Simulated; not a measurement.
**k-point convergence of GW for InAs (F-43m)**

How dense a mesh does GW need for InAs (F-43m), and how does the time grow?

Main program and level: unnamed code; G0W0 on r2SCAN, plane waves, PAW; PAW set soft_1.

The database entry behind the starting cell differs from later determinations by our own check (about 0.4 % short), so it need not match the best structure at ambient conditions.

### Step 1. The structure

It takes space group F-43m (No. 216, cubic). The conventional cell has a = 6.036 Å, b = 6.036 Å, c = 6.036 Å, α = 90.00°, β = 90.00°, γ = 90.00°. Nearest to In lie 4 As at 2.61 Å. Nearest to As lie 4 In at 2.61 Å. Farther neighbours are not listed.

The cell and positions come from the Crystallography Open Database and are kept as given unless a step says otherwise.

### Step 2. The 4×4×4 mesh

G0W0 replaces the xc potential by the self-energy, built once from these orbitals. Only a window of levels is corrected, while the sums run over the empty bands that the input names. This step takes PAW set soft_1 files.

Contents of input.yaml:

```yaml
crystal:
  lattice:
    - [0.0, 3.018, 3.018]
    - [3.018, 0.0, 3.018]
    - [3.018, 3.018, 0.0]
  atoms:
    - { symbol: In, position: [0.0, 0.0, 0.0] }
    - { symbol: As, position: [0.25, 0.25, 0.25] }
kpoints:
  mp_grid: { grid: [4, 4, 4] }
hamiltonian:
  xc: r2scan
  pseudopotentials: { kind: paw, paw: { folder: soft_1 } }
scf:
  occupations: { method: fixed }
gw:
  n_empty_bands: 124
  ecut_chi: 100
  qp_bands: [v2, c2]
  qp_kpoints: band_edges
  screening: { model: contour_deformation }
```

On the command line:

```sh
dft run input.yaml --threads 3 --pin off --max-ram 92160MiB --backend cuda --events-out ev --progress --plain --runs-dir out --devices 1 --max-vram 13GiB
```

Numbers of over 12 decimals in the logs are rounded to 6 here.

Output:

```text
GPUs: using 1 of 1 available (devices: 1).
Engine: dft, x86_64-unknown-linux-gnu
Pseudopotentials: kind: paw
Pseudopotential: In, paw, valence charge 13, recommended cutoff 500 eV (meta_gga), soft_1/In.paw
Pseudopotential: As, paw, valence charge 15, recommended cutoff 500 eV (meta_gga), soft_1/As.paw
Functional definition: r2SCAN
  parameter k0 = 0.174
  parameter k1 = 0.065
  parameter a1 = 4.9479
  exchange = r2scan_x(k0 = k0, k1 = k1, a1 = a1)
  correlation = r2scan_c
device memory: the entry about to start is reckoned to put 1.4 GiB on a device that reports 59.5 GiB free (of which the cap on the GPU budget leaves the run 13.0 GiB)
GPU FFT provider: cuFFT
GPU libraries: cuBLAS 13.8.2, cuFFT 12.4.0, cuSOLVER 12.3.4
Crystal: 2 atoms, lattice volume = 54.978 Å³
Basis set: ecut = 500 eV, 1411 PW (Γ), exchange–correlation on 128×128×128 points (64 copies of the dense FFT grid, shifted against one another)
Bands: 18, of which v1, the nominal top of the filled ones, is band 14 counted from 1 (13 counted from 0)
Symmetry: 24 space group operations
Space group: F-43m (ITA 216), of the structure as read, at distance tolerance 3.8e-5 Å
k-points: 8 of 64 (time reversal used)
Non-local potential: In, projectors of the file, l = 0: 2, l = 1: 2, l = 2: 2, l = 3: 1
Non-local potential: As, projectors of the file, l = 0: 2, l = 1: 2, l = 2: 3, l = 3: 1
PAW form: soft (Blöchl's): semilocal exchange-correlation on the pseudo side does not see the compensation charge
PAW frozen core: In, regenerated for the run's functional (the file was generated under x = pbe(κ = 0.804, μ = 0.219515), c = pbe(β = 0.066725))
PAW frozen core: As, regenerated for the run's functional (the file was generated under x = pbe(κ = 0.804, μ = 0.219515), c = pbe(β = 0.066725))
PAW one-centre angular grid: In, 590 points (default); XC on 160 Gauss nodes
PAW one-centre angular grid: As, 590 points (default); XC on 160 Gauss nodes
Initial density: superposition of atomic densities (chi_scale 0.1, normalization cell, long waves kept (reshape's long-wave potential 0.00 eV rms))
Initial wavefunctions: pseudopotential atomic-orbital guess
GPU buffer pool allocated for 32768 grid points (all kernels)
GPU transforms: local potential: pruned to the plane-wave sphere, on 30×32×32; band sums: pruned to the plane-wave sphere, on 32×32×32
Functional: x = r2scan, c = r2scan; τ floored in thin density (d = 2e-4 eV/Å³)
iter 1 solved again at ethr=1.93e-3 eV; its pass at ethr=3.10e-3 eV (dr2=5.40e-1 eV) is discarded
SCF iter   1: F=—  HF=-10477.102046 eV  |F-HF|=—  |Δ(HF+E_count)|=         —  Δρ=3.41e-2  dr2=5.41e-1  dr2_τ=1.33e-2  ethr=1.93e-3  ⟨swp⟩=1.0  Hψ=865  notcnv=0  defer=1
preconditioner: auto → none  [insulator: Δε(μ)=0.209 eV  Ē_g=15.547 eV  n_scr=14 (ndim 8)  ℏωp=21.2 eV  f_vac=0.007  ε∞_Penn≈2.9]
SCF iter   2: F=—  HF=-10477.099782 eV  |F-HF|=—  |Δ(HF+E_count)|=   2.26e-3  Δρ=1.60e-2  dr2=9.51e-2  dr2_τ=1.24e-3  ethr=1.93e-3  ⟨swp⟩=2.2  Hψ=188  notcnv=0  defer=12
SCF iter   3: F=—  HF=-10477.110776 eV  |F-HF|=—  |Δ(HF+E_count)|=   1.10e-2  Δρ=2.85e-3  dr2=7.13e-3  dr2_τ=1.83e-4  ethr=3.40e-4  ⟨swp⟩=2.2  Hψ=288  notcnv=0  defer=10
SCF iter   4: F=—  HF=-10477.107523 eV  |F-HF|=—  |Δ(HF+E_count)|=   3.25e-3  Δρ=8.68e-4  dr2=2.38e-4  dr2_τ=7.40e-6  ethr=2.55e-5  ⟨swp⟩=3.0  Hψ=293  notcnv=0  defer=12
SCF iter   5: F=—  HF=-10477.107568 eV  |F-HF|=—  |Δ(HF+E_count)|=   4.57e-5  Δρ=2.41e-4  dr2=1.09e-5  dr2_τ=4.27e-7  ethr=8.50e-7  ⟨swp⟩=2.0  Hψ=229  notcnv=0  defer=12
SCF iter   6: F=—  HF=-10477.107575 eV  |F-HF|=—  |Δ(HF+E_count)|=   6.87e-6  Δρ=7.36e-5  dr2=1.26e-6  dr2_τ=3.78e-8  ethr=3.91e-8  ⟨swp⟩=2.0  Hψ=253  notcnv=0  defer=2
SCF iter   7: F=-10477.107576 eV  HF=-10477.107576 eV  |F-HF|=5.66e-9  |Δ(HF+E_count)|=   4.50e-7  Δρ=3.68e-6  dr2=9.77e-9  dr2_τ=1.65e-10  ethr=3.57e-10  ⟨swp⟩=3.8  Hψ=596  notcnv=0
SCF 1 converged in 7 iterations: F = -10477.107576 eV  dr2 = 9.77e-9
[...]
NSCF: frozen V_eff on 1 k-points
SCF converged after 7 iterations
Free energy (F): -10477.107576 eV
Harris-Foulkes:  -10477.107576 eV  (|F-HF|=5.66e-9)
Internal energy: -10477.107576 eV  (E = F + TS)
E sigma→0 (E₀):  -10477.107576 eV
Fermi energy:    7.557064 eV
--- Per-component energies (eV) ---
  E_band       = -332.387901
  E_kinetic    = 317.405773
  E_local      = -3473.797385  (includes V_loc(G=0)·N_el)
  E_nonlocal   = -65.566012
  E_hartree    = 1732.281076
  E_xc         = -197.779900
  E_vxc        = -173.059860  (∫ρ·V_xc dr)
  E_paw        = -6261.359808  (= ΣΔE_a)
  E_vpaw       = -412.534622  (= ΣTr[D̂ρ^β])
  E_aug_tail   = -0.000058  (compensation charges beyond the density's cutoff)
  E_vtau       = 10.606481  (kinetic-family band-sum trace: ∫τ·v_τ [+ j·A + Jᵃ·Aᵃ] dr)
  E_ewald      = -2527.799418
  E_core_change = -0.491845  (= ΣΔE_core)
  E_smearing   = -0.000000  (= −TS)
  E_closure    = -0.000000  (closes the sum)
  Σ components = -10477.107576   (vs F -10477.107576, Δ=0.00e0)
--- Band table (eV; the first three rows and the last of 8) ---
  k-point 0: bands = [... 10 lower, -4.7703, 7.5571, 7.5571, 7.5571, 7.8228, 11.8155, 11.8155, 11.8155]
  k-point 1: bands = [... 10 lower, -4.1294, 3.8322, 6.9663, 6.9663, 9.1739, 12.5524, 12.5524, 13.1542]
  k-point 2: bands = [... 10 lower, -3.2090, 1.6370, 6.5300, 6.5300, 8.8763, 12.5889, 12.5889, 14.8279]
  k-point 7: bands = [... 10 lower, -2.5791, 1.7381, 4.4916, 4.5876, 12.1300, 12.1723, 13.0504, 14.0500]
--- G₀W₀: contour deformation, 8 samples at zero and on the imaginary axis and 2 off it, 64 q-points, 124 empty bands' worth ---
  eigenvalues of the whole cell's RPA ε∞ on this k-mesh (on a slab, of 1 + 4πα/V) = 606.3658, 606.3658, 606.3658; static W/v taken at q = 0 is 0.001649
  bands read: the sum over 138 bands ends inside a degenerate multiplet in 2 slots, whose members it reads at an even weight; the widest, k=1: bands 138 to 139 (counted from 1) at 1/2 each
  gw.qp_kpoints: band_edges: 5 of 8 stored k-points solved, in 1 pass; an edge of the gap read off the rows below is read off those points alone
    valence top: of the k-points left out ik 5 came nearest to being solved in a further pass, in band 14 (counted from 1, as in the quasiparticle table): it holds the edge there only if its correction is more favourable than any solved in that band by at least 1.082 eV; those differ by 0.110 eV
    conduction bottom: of the k-points left out ik 4 came nearest to being solved in a further pass, in band 15 (counted from 1, as in the quasiparticle table): it holds the edge there only if its correction is more favourable than any solved in that band by at least 2.046 eV; those differ by 0.271 eV
    ik  band        ε_KS         Σx   Σc(E_QP)       V_xc       Z   E_QP_lin       E_QP  E_QP is
     0    13      7.5571   -16.8734     1.3588   -15.3760  0.7587     7.4179     7.4184  root
     0    14      7.5571   -16.8734     1.3588   -15.3760  0.7587     7.4179     7.4184  root
     0    15      7.8228   -10.6532    -3.7364   -14.5023  0.7753     7.9359     7.9355  root
     0    16     11.8155    -7.3250    -4.2091   -11.5413  0.7609    11.8227    11.8227  root
     1    13      6.9663   -16.3700     1.4873   -14.7087  0.7552     6.7915     6.7924  root
     1    14      6.9663   -16.3700     1.4873   -14.7087  0.7552     6.7915     6.7924  root
     1    15      9.1739    -9.2138    -3.8440   -13.1335  0.7725     9.2497     9.2495  root
     1    16     12.5524    -7.3626    -4.3867   -11.7590  0.7565    12.5620    12.5620  root
     2    13      6.5300   -16.1849     1.6449   -14.3428  0.7513     6.3315     6.3327  root
     2    14      6.5300   -16.1849     1.6449   -14.3428  0.7513     6.3315     6.3327  root
     2    15      8.8763    -9.0529    -3.8096   -12.9168  0.7757     8.9307     8.9306  root
     2    16     12.5889    -6.9000    -4.3552   -11.2252  0.7532    12.5589    12.5589  root
     3    13      6.0778   -15.7324     1.7194   -13.7947  0.7462     5.8579     5.8595  root
     3    14      6.0778   -15.7324     1.7194   -13.7947  0.7462     5.8579     5.8595  root
     3    15     10.1100    -6.9954    -3.8909   -10.8256  0.7753    10.0494    10.0493  root
     3    16     10.6992    -8.8963    -4.0601   -13.0300  0.7621    10.7731    10.7729  root
     6    13      5.1384   -15.4171     2.0809   -13.0879  0.7328     4.8876     4.8901  root
     6    14      5.1384   -15.4171     2.0809   -13.0879  0.7328     4.8876     4.8901  root
     6    15      9.3504    -6.3392    -3.6875    -9.8686  0.7819     9.1929     9.1923  root
     6    16      9.8953    -7.8771    -3.8663   -11.7409  0.7739     9.8928     9.8928  root
```

Wall time 8.3 s (1 × NVIDIA H100 80GB HBM3 (shared by 6 runs) with 3 threads of AMD EPYC 7R13 (Zen 3), shared host); peak memory 1.2 GiB; 7 s of CPU time.

The column dr2 measures how far the density is from self-consistency, as an energy; F and HF (Harris–Foulkes) agree once it is small.

Numbers from this step:

- bands summed: 138
- RPA ε∞ on this mesh (eigenvalues): 606.4, 606.4, 606.4
- plane waves in the screening matrix: 137
- q-points in the mesh: 64
- G0W0 gap on the mesh: 0.5171 eV
- k of the valence top: 0, 0, 0
- k of the conduction bottom: 0, 0, 0
- starting gap on the mesh: 0.2657 eV
- Z at the valence top: 0.7587
- Z at the conduction bottom: 0.7753
- least direct G0W0 gap on the computed points: 0.5171 eV

The gap on the mesh goes from 0.27 eV to 0.52 eV, a correction of +0.25 eV. Between the two edge states, bare exchange in place of the xc potential would open the gap by 5.35 eV, and correlation takes back 5.10 eV.

### Step 3. The 6×6×6 mesh

A second mesh at equal bands and cutoff isolates the sampling error.

input.yaml: that of step 2 with these lines changed.

```diff
@@ -9,3 +9,3 @@
 kpoints:
-  mp_grid: { grid: [4, 4, 4] }
+  mp_grid: { grid: [6, 6, 6] }
 hamiltonian:
```

Output:

```text
GPUs: using 1 of 1 available (devices: 1).
[...]
GPU FFT provider: cuFFT
GPU libraries: cuBLAS 13.8.2, cuFFT 12.4.0, cuSOLVER 12.3.4
Crystal: 2 atoms, lattice volume = 54.978 Å³
Basis set: ecut = 500 eV, 1411 PW (Γ), exchange–correlation on 128×128×128 points (64 copies of the dense FFT grid, shifted against one another)
Bands: 18, of which v1, the nominal top of the filled ones, is band 14 counted from 1 (13 counted from 0)
Symmetry: 24 space group operations
[...]
k-points: 16 of 216 (time reversal used)
[...]
GPU buffer pool allocated for 32768 grid points (all kernels)
[...]
SCF iter   7: F=-10477.219585 eV  HF=-10477.219585 eV  |F-HF|=3.97e-9  |Δ(HF+E_count)|=   5.57e-7  Δρ=3.18e-6  dr2=5.97e-9  dr2_τ=1.34e-10  ethr=3.57e-10  ⟨swp⟩=4.5  Hψ=1302  notcnv=0
SCF 1 converged in 7 iterations: F = -10477.219585 eV  dr2 = 5.97e-9
[...]
0    13      7.5224   -16.6234     1.1085   -15.3760  0.7419     7.3824     7.3835  root
     0    14      7.5224   -16.6234     1.1085   -15.3760  0.7419     7.3824     7.3835  root
     0    15      7.7984   -11.0565    -3.3453   -14.5069  0.7606     7.9040     7.9034  root
     0    16     11.8032    -7.4079    -4.1075   -11.5520  0.7438    11.8398    11.8397  root
     1    13      7.2007   -16.3383     1.1977   -14.9795  0.7401     7.0381     7.0397  root
     1    14      7.2007   -16.3383     1.1977   -14.9795  0.7401     7.0381     7.0397  root
     1    15      9.1444   -10.1771    -3.4596   -13.7414  0.7547     9.2496     9.2491  root
     1    16     12.2407    -7.9033    -4.1972   -12.1170  0.7360    12.2574    12.2574  root
[...]
12    13      5.1112   -15.3222     1.9739   -13.0964  0.7161     4.8546     4.8593  root
    12    14      5.1112   -15.3222     1.9739   -13.0964  0.7161     4.8546     4.8593  root
    12    15      9.3434    -6.4624    -3.5502    -9.8894  0.7644     9.2210     9.2202  root
    12    16      9.8805    -8.0039    -3.7388   -11.7669  0.7566     9.9047     9.9047  root
[key lines of the parts left out:]
SCF converged after 7 iterations
Free energy (F): -10477.219585 eV
Fermi energy:    7.522428 eV
```

Wall time 24 s (1 × NVIDIA H100 80GB HBM3 (shared by 6 runs) with 3 threads); peak memory 1.3 GiB; 27 s of CPU time.

This step gave:

* bands summed: 138
* RPA ε∞ on this mesh (eigenvalues): 176.6, 176.6, 176.6
* plane waves in the screening matrix: 137
* q-points in the mesh: 216
* G0W0 gap on the mesh: 0.5200 eV
* k of the valence top: 0, 0, 0
* k of the conduction bottom: 0, 0, 0
* starting gap on the mesh: 0.2759 eV
* Z at the valence top: 0.7419
* Z at the conduction bottom: 0.7606
* least direct G0W0 gap on the computed points: 0.5200 eV

Against the run with 4×4×4 mesh, 124 empty bands, screening to 100 eV, PAW set soft_1 files, the gap moves by +0.003 eV.

### Step 4. The 8×8×8 mesh

input.yaml: that of step 3 with these lines changed.

```diff
@@ -9,3 +9,3 @@
 kpoints:
-  mp_grid: { grid: [6, 6, 6] }
+  mp_grid: { grid: [8, 8, 8] }
 hamiltonian:
```

Output:

```text
GPUs: using 1 of 1 available (devices: 1).
[...]
GPU FFT provider: cuFFT
GPU libraries: cuBLAS 13.8.2, cuFFT 12.4.0, cuSOLVER 12.3.4
Crystal: 2 atoms, lattice volume = 54.978 Å³
Basis set: ecut = 500 eV, 1411 PW (Γ), exchange–correlation on 128×128×128 points (64 copies of the dense FFT grid, shifted against one another)
Bands: 18, of which v1, the nominal top of the filled ones, is band 14 counted from 1 (13 counted from 0)
[...]
1    16     11.9669    -7.7404    -4.0847   -11.8576  0.7343    11.9994    11.9993  root
[...]
28    13      4.4619   -15.1046     2.2284   -12.5992  0.6926     4.1738     4.1848  root
    28    14      4.5605   -14.5241     2.0817   -12.1611  0.6974     4.2684     4.2793  root
    28    15     12.1141    -6.9497    -4.0816   -10.9925  0.7286    12.0754    12.0752  root
    28    16     12.1435    -9.4715    -4.6173   -14.3155  0.7062    12.3761    12.3702  root
[key lines of the parts left out:]
SCF converged after 7 iterations
Free energy (F): -10477.233042 eV
Fermi energy:    7.516483 eV
```

Elapsed: 44 s, on 1 × NVIDIA H100 80GB HBM3 (shared by 6 runs) with 3 threads; peak memory 1.4 GiB; 64 s of CPU time.

This step gave:

```yaml
bands_summed: 138
rpa_eps_infinity_on_this_mesh_eigenvalues: 79.96, 79.96, 79.96
plane_waves_in_the_screening_matrix: 137
g0w0_gap_on_the_mesh: 0.5293 eV
k_of_the_valence_top: 0, 0, 0
k_of_the_conduction_bottom: 0, 0, 0
starting_gap_on_the_mesh: 0.2776 eV
least_direct_g0w0_gap_on_the_computed_points: 0.5293 eV
```

Against the run with 6×6×6 mesh, 124 empty bands, screening to 100 eV, PAW set soft_1 files, the gap moves by +0.009 eV.

### Step 5. The meshes together

Times are wall times on 1 × NVIDIA H100 80GB HBM3 (shared by 6 runs) with 3 threads of AMD EPYC 7R13 (Zen 3), shared host, good to a factor of about two.

```tsv
mesh	points	irreducible	start (eV)	G0W0 (eV)	shift (eV)	RPA ε∞ (mean)	time
4×4×4	64	8	0.266	0.517	+0.251	606.37	8.3 s
6×6×6	216	16	0.276	0.520	+0.244	176.58	24 s
8×8×8	512	29	0.278	0.529	+0.252	79.96	44 s
```

### Step 6. Outcome

```json
{
 "4×4×4": "0.517 eV (shift +0.251)",
 "6×6×6": "0.520 eV (shift +0.244)",
 "8×8×8": "0.529 eV (shift +0.252)",
 "settings": "r2SCAN start, 124 empty bands, 100 eV"
}
```

The shift is +0.25 eV on 4×4×4 and +0.25 eV on 8×8×8; the last step moves it by +0.008 eV. The RPA ε∞ (mean) ranges from 79.96 to 606.37 and ends at 79.96; the coarsest mesh overstates it. From 64 to 512 points the time grows 5.3-fold. Bands and cutoff are modest here, so the values stand off the basis limit. The RPA ε∞ on this mesh reaches over 25; with a narrow direct gap a coarse mesh can overstate it, and the correction is then too small. The many-body steps are scalar-relativistic: spin-orbit coupling is not in them.

[Paths, hosts, dates, memory and timing lines, banners, echoed tables and standing remarks are left out of the program output.]

[Logs are printed without paths, hosts, clocks, repeated set-up lines and the standing remarks that a program may print on its own settings, such as how far it seeks lower states.]

[Runs of the session that timed out or met a known fault of the program may be left out.]

[Cells called generated may have been cut or substituted from an entry of the Crystallography Open Database or the Materials Project.]

[Hosts, paths, dates, database ids (printed as entryN), source tags and the programs' standing remarks are cut or masked in the printed files.]
